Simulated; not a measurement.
# Bi2Se3 (Guanajuatite): a band-gap study from r2SCAN to G0W0 at the band limit, part 2 of 2

The study climbs from cheap functionals to G0W0 on Bi2Se3 (Guanajuatite) and then asks what each convergence step is worth.

Density functionals, hybrids, G0W0, plane waves, PAW. Known limits of the many-body steps: not at the basis limit; no spin-orbit coupling; coarse k mesh.

So far. Step 5 (HSE06+SOC): The gap stands −0.52 eV against HSE06, and the valence top moves to (0.000, 0.000, 0.200). Step 6 (G0W0, 2×4×2 mesh, 747 empty bands, screening to 70 eV …): The gap on the mesh goes from 1.34 eV to 1.44 eV, a correction of +0.10 eV. Between the two edge states, bare exchange in place of the xc potential would open the gap by 4.33 eV, and correlation takes back 4.23 eV. The start differs from the 1.30 eV found before because this mesh misses an edge (the files differ too).

In doubt: masses and optical values from hybrid runs of this build are listed as unsure (step 10), which bears on the screening that GW takes from such a start.

### Step 7. G0W0, 2×4×2 mesh, 1472 empty bands, screening to 110 eV, hard PAW files

Level of this step: G0W0 on r2SCAN, plane waves, PAW.

Another rung: the empty bands reach about as high as the screening cutoff, so the two stay in balance.

Input file input.yaml:

```yaml
crystal:
  lattice:
    - [11.83, 0.0, 0.0]
    - [0.0, 4.09, 0.0]
    - [0.0, 0.0, 11.62]
  atoms:
    - { symbol: Bi, position: [0.5142425949, 0.25, 0.1715036437] }
    - { symbol: Bi, position: [0.9857574051, 0.75, 0.6715036437] }
    - { symbol: Bi, position: [0.0142425949, 0.25, 0.3284963563] }
    - { symbol: Bi, position: [0.4857574051, 0.75, 0.8284963563] }
    - { symbol: Bi, position: [0.6557159474, 0.75, 0.4614282578] }
    - { symbol: Bi, position: [0.8442840526, 0.25, 0.9614282578] }
    - { symbol: Bi, position: [0.1557159474, 0.75, 0.0385717422] }
    - { symbol: Bi, position: [0.3442840526, 0.25, 0.5385717422] }
    - { symbol: Se, position: [0.6258073908, 0.75, 0.0535723304] }
    - { symbol: Se, position: [0.8741926092, 0.25, 0.5535723304] }
    - { symbol: Se, position: [0.1258073908, 0.75, 0.4464276696] }
    - { symbol: Se, position: [0.3741926092, 0.25, 0.9464276696] }
    - { symbol: Se, position: [0.716869522, 0.25, 0.30268878] }
    - { symbol: Se, position: [0.783130478, 0.75, 0.80268878] }
    - { symbol: Se, position: [0.216869522, 0.25, 0.19731122] }
    - { symbol: Se, position: [0.283130478, 0.75, 0.69731122] }
    - { symbol: Se, position: [0.4454920794, 0.75, 0.3672353527] }
    - { symbol: Se, position: [0.0545079206, 0.25, 0.8672353527] }
    - { symbol: Se, position: [0.9454920794, 0.75, 0.1327646473] }
    - { symbol: Se, position: [0.5545079206, 0.25, 0.6327646473] }
kpoints:
  mp_grid: { grid: [2, 4, 2] }
hamiltonian:
  xc: r2scan
  pseudopotentials: { kind: paw, source: dft }
scf:
  occupations: { method: fixed }
gw:
  n_empty_bands: 1472
  ecut_chi: 110.0
  qp_bands: [v4, c4]
  qp_kpoints: band_edges
  screening: { model: contour_deformation }
```

Command:

```bash
$ dft run input.yaml --threads 16 --pin off --max-ram 82944MiB --backend cuda --events-out ev --progress --plain --runs-dir out --devices 1 --max-vram 78GiB
```

Numbers of over 12 decimals in the logs are rounded to 6 here.

Output:

```text
GPUs: using 1 of 1 available (devices: 1).
[...]
Crystal: 20 atoms, lattice volume = 562.230 Å³
Basis set: ecut = 820 eV, 30015 PW (Γ), exchange–correlation on 576×192×540 points (64 copies of the dense FFT grid, shifted against one another)
Bands: 226, of which v1, the nominal top of the filled ones, is band 188 counted from 1 (187 counted from 0)
Symmetry: 8 space group operations
[...]
k-points: 12 of 16
[...]
5   190     11.4553   -10.0854    -3.1853   -13.3090  0.7796    11.4936    11.4936  root
     5   191     11.8295    -9.8675    -3.2897   -13.2259  0.7762    11.8982    11.8981  root
[...]
11   189     11.7147    -9.7619    -3.2871   -13.0953  0.7789    11.7611    11.7610  root
    11   190     11.7147    -9.7619    -3.2871   -13.0953  0.7789    11.7611    11.7610  root
    11   191     11.7147    -9.7619    -3.2871   -13.0953  0.7789    11.7611    11.7610  root
    11   192     11.7147    -9.7619    -3.2871   -13.0953  0.7789    11.7611    11.7610  root
[key lines of the parts left out:]
SCF converged after 10 iterations
```

Wall time 3.2 min (1 × NVIDIA GB200 (shared by 2 runs) with 16 threads of Arm Neoverse V2, shared host); peak memory 25 GiB.

Numbers from this step:

| Quantity | Value |
| --- | --- |
| bands summed | 1660 |
| RPA ε∞ on this mesh (eigenvalues) | 11.02, 14.45, 15.75 |
| plane waves in the screening matrix | 1517 |
| G0W0 gap on the mesh | 1.475 eV |
| k of the valence top | -0.5, 0, 0 |
| k of the conduction bottom | 0, 0, 0 |
| starting gap on the mesh | 1.338 eV |
| least direct G0W0 gap on the computed points | 1.583 eV |

Against the run with 2×4×2 mesh, 747 empty bands, screening to 70 eV, hard PAW files, the gap moves by +0.04 eV.

### Step 8. G0W0, 2×4×2 mesh, 2829 empty bands, screening to 170 eV, hard PAW files

input.yaml: that of step 7 with these lines changed.

```diff
@@ -34,4 +34,4 @@
 gw:
-  n_empty_bands: 1472
-  ecut_chi: 110.0
+  n_empty_bands: 2829
+  ecut_chi: 170.0
   qp_bands: [v4, c4]
```

Output:

```text
GPUs: using 1 of 1 available (devices: 1).
[...]
Crystal: 20 atoms, lattice volume = 562.230 Å³
Basis set: ecut = 820 eV, 30015 PW (Γ), exchange–correlation on 576×192×540 points (64 copies of the dense FFT grid, shifted against one another)
Bands: 226, of which v1, the nominal top of the filled ones, is band 188 counted from 1 (187 counted from 0)
Symmetry: 8 space group operations
[...]
k-points: 12 of 16
[...]
SCF iter   6: F=—  HF=-194430.294461 eV  |F-HF|=—  |Δ(HF+E_count)|=   7.98e-4  Δρ=1.93e-4  dr2=2.77e-4  dr2_τ=1.58e-5  ethr=3.58e-7  ⟨swp⟩=2.0  Hψ=4202  notcnv=0  defer=428
[...]
SCF iter   8: F=—  HF=-194430.294477 eV  |F-HF|=—  |Δ(HF+E_count)|=   1.18e-7  Δρ=2.26e-5  dr2=3.64e-6  dr2_τ=1.10e-7  ethr=8.46e-9  ⟨swp⟩=2.0  Hψ=4396  notcnv=0  defer=378
[...]
SCF iter  10: F=-194430.294479 eV  HF=-194430.294479 eV  |F-HF|=9.63e-9  |Δ(HF+E_count)|=   2.47e-8  Δρ=2.44e-6  dr2=4.79e-8  dr2_τ=3.91e-9  ethr=2.66e-11  ⟨swp⟩=13.1  Hψ=13576  notcnv=0
SCF 1 converged in 10 iterations: F = -194430.294479 eV  dr2 = 4.79e-8
[...]
SCF converged after 10 iterations
[...]
4   192     11.9256    -9.8199    -3.4747   -13.2156  0.7750    11.8467    11.8466  root
     5   185      9.0329   -17.0343     1.5383   -15.1769  0.7429     8.7117     8.7138  root
     5   186      9.0329   -17.0343     1.5383   -15.1769  0.7429     8.7117     8.7138  root
     5   187      9.1800   -16.9931     1.4292   -15.2536  0.7450     8.8678     8.8697  root
     5   188      9.1800   -16.9931     1.4292   -15.2536  0.7450     8.8678     8.8697  root
     5   189     11.4553   -10.0854    -3.3191   -13.3090  0.7792    11.3599    11.3598  root
     5   190     11.4553   -10.0854    -3.3191   -13.3090  0.7792    11.3599    11.3598  root
     5   191     11.8295    -9.8675    -3.4169   -13.2259  0.7758    11.7711    11.7710  root
     5   192     11.8295    -9.8675    -3.4169   -13.2259  0.7758    11.7711    11.7710  root
     6   185      9.3498   -16.8359     1.2859   -15.2379  0.7477     9.0359     9.0378  root
     6   186      9.3498   -16.8359     1.2859   -15.2379  0.7477     9.0359     9.0378  root
     6   187      9.6403   -16.8800     1.1343   -15.4369  0.7511     9.3299     9.3315  root
     6   188      9.6403   -16.8800     1.1343   -15.4369  0.7511     9.3299     9.3315  root
     6   189     11.2706   -10.3954    -3.4014   -13.7018  0.7838    11.1757    11.1755  root
     6   190     11.2706   -10.3954    -3.4014   -13.7018  0.7838    11.1757    11.1755  root
     6   191     11.4413    -9.6787    -3.3793   -12.9691  0.7824    11.3525    11.3524  root
     6   192     11.4413    -9.6787    -3.3793   -12.9691  0.7824    11.3525    11.3524  root
     7   185      9.3777   -16.9778     1.4701   -15.1892  0.7445     9.0572     9.0592  root
     7   186      9.3777   -16.9778     1.4701   -15.1892  0.7445     9.0572     9.0592  root
     7   187      9.3999   -16.8614     1.1504   -15.4060  0.7515     9.0932     9.0948  root
     7   188      9.3999   -16.8614     1.1504   -15.4060  0.7515     9.0932     9.0948  root
     7   189     11.1721   -10.0919    -3.2899   -13.2762  0.7826    11.0666    11.0664  root
     7   190     11.1721   -10.0919    -3.2899   -13.2762  0.7826    11.0666    11.0664  root
     7   191     11.8724    -9.9515    -3.5648   -13.4376  0.7781    11.7937    11.7936  root
[...]
11   185      8.8889   -16.7693     1.5109   -14.9347  0.7422     8.5628     8.5651  root
    11   186      8.8889   -16.7693     1.5109   -14.9347  0.7422     8.5628     8.5651  root
    11   187      8.8889   -16.7693     1.5109   -14.9347  0.7422     8.5628     8.5651  root
    11   188      8.8889   -16.7693     1.5109   -14.9347  0.7422     8.5628     8.5651  root
    11   189     11.7147    -9.7619    -3.4140   -13.0953  0.7785    11.6342    11.6341  root
    11   190     11.7147    -9.7619    -3.4140   -13.0953  0.7785    11.6342    11.6341  root
    11   191     11.7147    -9.7619    -3.4140   -13.0953  0.7785    11.6342    11.6341  root
    11   192     11.7147    -9.7619    -3.4140   -13.0953  0.7785    11.6342    11.6341  root
```

Run time: 12 min. Hardware: 1 × NVIDIA GB200 (shared by 2 runs) with 16 threads; peak memory 36 GiB.

Numbers from this step:

```yaml
bands_summed: 3017
rpa_eps_infinity_on_this_mesh_eigenvalues: 11.01, 14.44, 15.75
plane_waves_in_the_screening_matrix: 2813
q_points_in_the_mesh: 16
g0w0_gap_on_the_mesh: 1.510 eV
k_of_the_valence_top: -0.5, 0, 0
k_of_the_conduction_bottom: 0, 0, 0
starting_gap_on_the_mesh: 1.338 eV
z_at_the_valence_top: 0.7511
z_at_the_conduction_bottom: 0.7831
least_direct_g0w0_gap_on_the_computed_points: 1.617 eV
```

Against the run with 2×4×2 mesh, 1472 empty bands, screening to 110 eV, hard PAW files, the gap moves by +0.04 eV.

Limits: finite bands, cutoff and mesh; no spin-orbit coupling; coarse k mesh. v1 is the top filled band, c1 the lowest empty one. Levels before and after the correction, in eV, zero at the valence-band top of each column:

|  | conduction bottom | valence top |
| --- | --- | --- |
| Kohn-Sham | 1.34 | 0.00 |
| G0W0 | 1.51 | 0.00 |

|  | level | occupation | energy (eV) |
| --- | --- | --- | --- |
| Kohn-Sham | Γ v3 | 2 | -0.242 |
| Kohn-Sham | Γ v2 | 2 | -0.127 |
| Kohn-Sham | Γ v1 | 2 | -0.117 |
| Kohn-Sham | Γ c1 | 0 | 1.338 |
| Kohn-Sham | Γ c2 | 0 | 1.760 |
| Kohn-Sham | Γ c3 | 0 | 1.828 |
| Kohn-Sham | (-0.5 0 0) v3 | 2 | -0.291 |
| Kohn-Sham | (-0.5 0 0) v2-v1 | 2 | 0.000 |
| Kohn-Sham | (-0.5 0 0) c1-c2 | 0 | 1.630 |
| Kohn-Sham | (-0.5 0 0) c3 | 0 | 1.801 |
| G0W0 | Γ v3 | 2 | -0.239 |
| G0W0 | Γ v2 | 2 | -0.125 |
| G0W0 | Γ v1 | 2 | -0.107 |
| G0W0 | Γ c1 | 0 | 1.510 |
| G0W0 | Γ c2 | 0 | 1.977 |
| G0W0 | Γ c3 | 0 | 2.051 |
| G0W0 | (-0.5 0 0) v3 | 2 | -0.294 |
| G0W0 | (-0.5 0 0) v2-v1 | 2 | 0.000 |
| G0W0 | (-0.5 0 0) c1-c2 | 0 | 1.844 |
| G0W0 | (-0.5 0 0) c3 | 0 | 2.021 |

The parts of the quasiparticle energy at the two band edges (eV; QP = start + Σx + Σc − Vxc):

| run | edge | start | Σx | Σc | Vxc | Z | QP |
| --- | --- | --- | --- | --- | --- | --- | --- |
| 935 bands | valence top | 9.64 | -16.88 | 1.54 | -15.44 | 0.75 | 9.74 |
| 935 bands | conduction bottom | 10.98 | -10.30 | -2.69 | -13.19 | 0.78 | 11.17 |
| 1660 bands | valence top | 9.64 | -16.88 | 1.30 | -15.44 | 0.75 | 9.50 |
| 1660 bands | conduction bottom | 10.98 | -10.30 | -2.89 | -13.19 | 0.78 | 10.97 |
| 3017 bands | valence top | 9.64 | -16.88 | 1.13 | -15.44 | 0.75 | 9.33 |
| 3017 bands | conduction bottom | 10.98 | -10.30 | -3.02 | -13.19 | 0.78 | 10.84 |

### Step 9. G0W0@r2SCAN, 2×6×2 mesh, 747 empty bands, screening to 70 eV, hard PAW files

Only the mesh changes. It samples the long-range screening, which converges on its own terms. Bands and cutoff differ from the step before, so it is read against an earlier run that matches them.

input.yaml: that of step 8 with these lines changed.

```diff
@@ -27,3 +27,3 @@
 kpoints:
-  mp_grid: { grid: [2, 4, 2] }
+  mp_grid: { grid: [2, 6, 2] }
 hamiltonian:
@@ -34,4 +34,4 @@
 gw:
-  n_empty_bands: 2829
-  ecut_chi: 170.0
+  n_empty_bands: 747
+  ecut_chi: 70.0
   qp_bands: [v4, c4]
```

Output:

```text
GPUs: using 1 of 1 available (devices: 1).
[...]
Crystal: 20 atoms, lattice volume = 562.230 Å³
Basis set: ecut = 820 eV, 30015 PW (Γ), exchange–correlation on 576×192×540 points (64 copies of the dense FFT grid, shifted against one another)
Bands: 226, of which v1, the nominal top of the filled ones, is band 188 counted from 1 (187 counted from 0)
Symmetry: 8 space group operations
[...]
k-points: 16 of 24
[...]
9   190     11.1711   -10.1200    -2.9328   -13.2768  0.7853    11.3958    11.3952  root
     9   191     11.8736    -9.9978    -3.1783   -13.4385  0.7811    12.1371    12.1360  root
[...]
15   189     11.7149    -9.7613    -3.0917   -13.0948  0.7803    11.9575    11.9567  root
    15   190     11.7149    -9.7613    -3.0917   -13.0948  0.7803    11.9575    11.9567  root
    15   191     11.7149    -9.7613    -3.0917   -13.0948  0.7803    11.9575    11.9567  root
    15   192     11.7149    -9.7613    -3.0917   -13.0948  0.7803    11.9575    11.9567  root
[key lines of the parts left out:]
SCF converged after 10 iterations
```

Run time: 2.7 min. Hardware: 1 × NVIDIA GB200 (shared by 2 runs) with 16 threads; peak memory 24 GiB; 7.7 min of CPU time.

This step gave:

```yaml
bands_summed: 935
rpa_eps_infinity_on_this_mesh_eigenvalues: 11.08, 14.74, 16.31
plane_waves_in_the_screening_matrix: 747
g0w0_gap_on_the_mesh: 1.436 eV
k_of_the_valence_top: -0.5, 0, 0
k_of_the_conduction_bottom: 0, 0, 0
starting_gap_on_the_mesh: 1.338 eV
least_direct_g0w0_gap_on_the_computed_points: 1.547 eV
```

Against the run with 2×4×2 mesh, 747 empty bands, screening to 70 eV, hard PAW files, the gap moves by −0.001 eV.

### Step 10. G0W0@HSE06, 2×4×2 mesh, 1472 empty bands, screening to 110 eV, hard PAW files

The same correction from a different start measures what one shot leaves open. Bands and cutoff differ from the step before, so it is read against an earlier run that matches them.

This step: G0W0 on HSE06, plane waves, PAW.

input.yaml: that of step 9 with these lines changed.

```diff
@@ -27,5 +27,5 @@
 kpoints:
-  mp_grid: { grid: [2, 6, 2] }
+  mp_grid: { grid: [2, 4, 2] }
 hamiltonian:
-  xc: r2scan
+  xc: hse06
   pseudopotentials: { kind: paw, source: dft }
@@ -34,4 +34,4 @@
 gw:
-  n_empty_bands: 747
-  ecut_chi: 70.0
+  n_empty_bands: 1472
+  ecut_chi: 110.0
   qp_bands: [v4, c4]
```

Output:

```text
GPUs: using 1 of 1 available (devices: 1).
[...]
Crystal: 20 atoms, lattice volume = 562.230 Å³
Basis set: ecut = 580 eV, 17819 PW (Γ)
Bands: 226, of which v1, the nominal top of the filled ones, is band 188 counted from 1 (187 counted from 0)
Symmetry: 8 space group operations
[...]
k-points: 12 of 16
[...]
5   189     11.5177    -9.8452    -3.1867   -13.0041  0.7925    11.4899    11.4899  root
     5   190     11.5177    -9.8452    -3.1867   -13.0041  0.7925    11.4899    11.4899  root
     5   191     11.9604    -9.5945    -3.2843   -12.8334  0.7893    11.9151    11.9151  root
[...]
11   189     11.8228    -9.5171    -3.2809   -12.7461  0.7918    11.7710    11.7710  root
    11   190     11.8228    -9.5171    -3.2809   -12.7461  0.7918    11.7710    11.7710  root
    11   191     11.8228    -9.5171    -3.2809   -12.7461  0.7918    11.7710    11.7710  root
    11   192     11.8228    -9.5171    -3.2809   -12.7461  0.7918    11.7710    11.7710  root
```

It took 11 min on 1 × NVIDIA GB200 (shared by 2 runs) with 16 threads; peak memory 15 GiB.

This step gave:

```
bands summed                                 : 1660
RPA ε∞ on this mesh (eigenvalues)            : 9.882, 12.70, 13.76
plane waves in the screening matrix          : 1517
G0W0 gap on the mesh                         : 1.576 eV
k of the valence top                         : -0.5, 0, 0
k of the conduction bottom                   : 0, 0, 0
starting gap on the mesh                     : 1.585 eV
least direct G0W0 gap on the computed points : 1.688 eV
```

Against the run with 2×4×2 mesh, 1472 empty bands, screening to 110 eV, hard PAW files on r2SCAN, the gap moves by +0.10 eV, while the start moved by +0.25 eV.

### Step 11. The ladder

Times are wall times on 1 × NVIDIA GB200 (shared by 2 runs) with 16 threads of Arm Neoverse V2, shared host, good to a factor of about two. G0W0 rows are gaps on the mesh, lowered by the amount that the mesh misses the start's edges, a rough step that assumes the same correction there.

| level | gap (eV) | least direct gap (eV) | time |
| --- | --- | --- | --- |
| r2SCAN | 1.30 | 1.31 | 7.2 s |
| r2SCAN+SOC | 0.81 | 0.82 | 7.7 s |
| HSE06 | 1.54 | 1.55 | 62 s |
| HSE06+SOC | 1.02 | 1.02 | 5.5 min |
| G0W0@r2SCAN (747 empty bands, hard PAW) | 1.40 | - | 1.9 min |
| G0W0@r2SCAN (1472 empty bands, hard PAW) | 1.44 | - | 3.2 min |
| G0W0@r2SCAN (2829 empty bands, hard PAW) | 1.47 | - | 12 min |
| G0W0@r2SCAN (747 empty bands, 2×6×2, hard PAW) | 1.40 | - | 2.7 min |
| G0W0@HSE06 (1472 empty bands, hard PAW) | 1.53 | - | 11 min |

### Step 12. Adding up the best estimate

| term | eV | running total (eV) |
| --- | --- | --- |
| G0W0 on the mesh, top rung | 1.510 | 1.510 |
| to the limit, by a line in one over the bands through the two top rungs | +0.043 | 1.553 |
| band edges off the mesh (read on other files, so rough) | −0.039 | 1.514 |
| shift on 2×6×2 less that on 2×4×2 | −0.001 | 1.514 |
| spin-orbit change, from r2SCAN | −0.487 | 1.026 |

Changes that are not added in, each against a run with equal bands and cutoff:

| change | eV |
| --- | --- |
| start HSE06 | +0.10 |

### Step 13. What came out

```json
{
 "r2SCAN gap": "1.30 eV, indirect (only 13 meV under the direct gap)",
 "HSE06": "1.54 eV",
 "G0W0, top rung on the mesh": "1.51 eV",
 "best estimate, G0W0@r2SCAN with spin-orbit change": "1.03 eV",
 "GW settings of the top rung": "2×4×2 mesh, 2829 empty bands, screening to 170 eV, hard PAW files",
 "known limits": "one-shot GW, static lattice; coarse k mesh"
}
```

What this shows: The best estimate for G0W0@r2SCAN is 1.03 eV, indirect (only 6 meV under the direct gap) by r2SCAN+SOC, against 0.81 eV at the start (both with spin-orbit coupling). The pair of rungs below gives a limit −0.03 eV away. The term for edges off the mesh assumes that the correction there equals that on the mesh, which is rough. Of the changes left open the largest, +0.10 eV, comes from starting at HSE06. Among the functionals HSE06 comes nearest: +0.03 eV from the estimate without its spin-orbit term (1.51 eV). All runs took 38 min, 82 % of it in G0W0. The 2×4×2 mesh is coarse for this cell (its supercell is 16 Å along the shortest edge). The RPA ε∞ on it, from the r2SCAN start, is 11.01, 14.44 and 15.75; such meshes misread the long-range screening, most where the gap is narrow.

[Paths, hosts, dates, memory and timing lines, banners, echoed tables and standing remarks are left out of the program output.]

[Logs are printed without paths, hosts, clocks, repeated set-up lines and the standing remarks that a program may print on its own settings, such as how far it seeks lower states.]

[Runs of the session that timed out or met a known fault of the program may be left out.]

[Cells called generated may have been cut or substituted from an entry of the Crystallography Open Database or the Materials Project.]

[Hosts, paths, dates, database ids (printed as entryN), source tags and the programs' standing remarks are cut or masked in the printed files.]
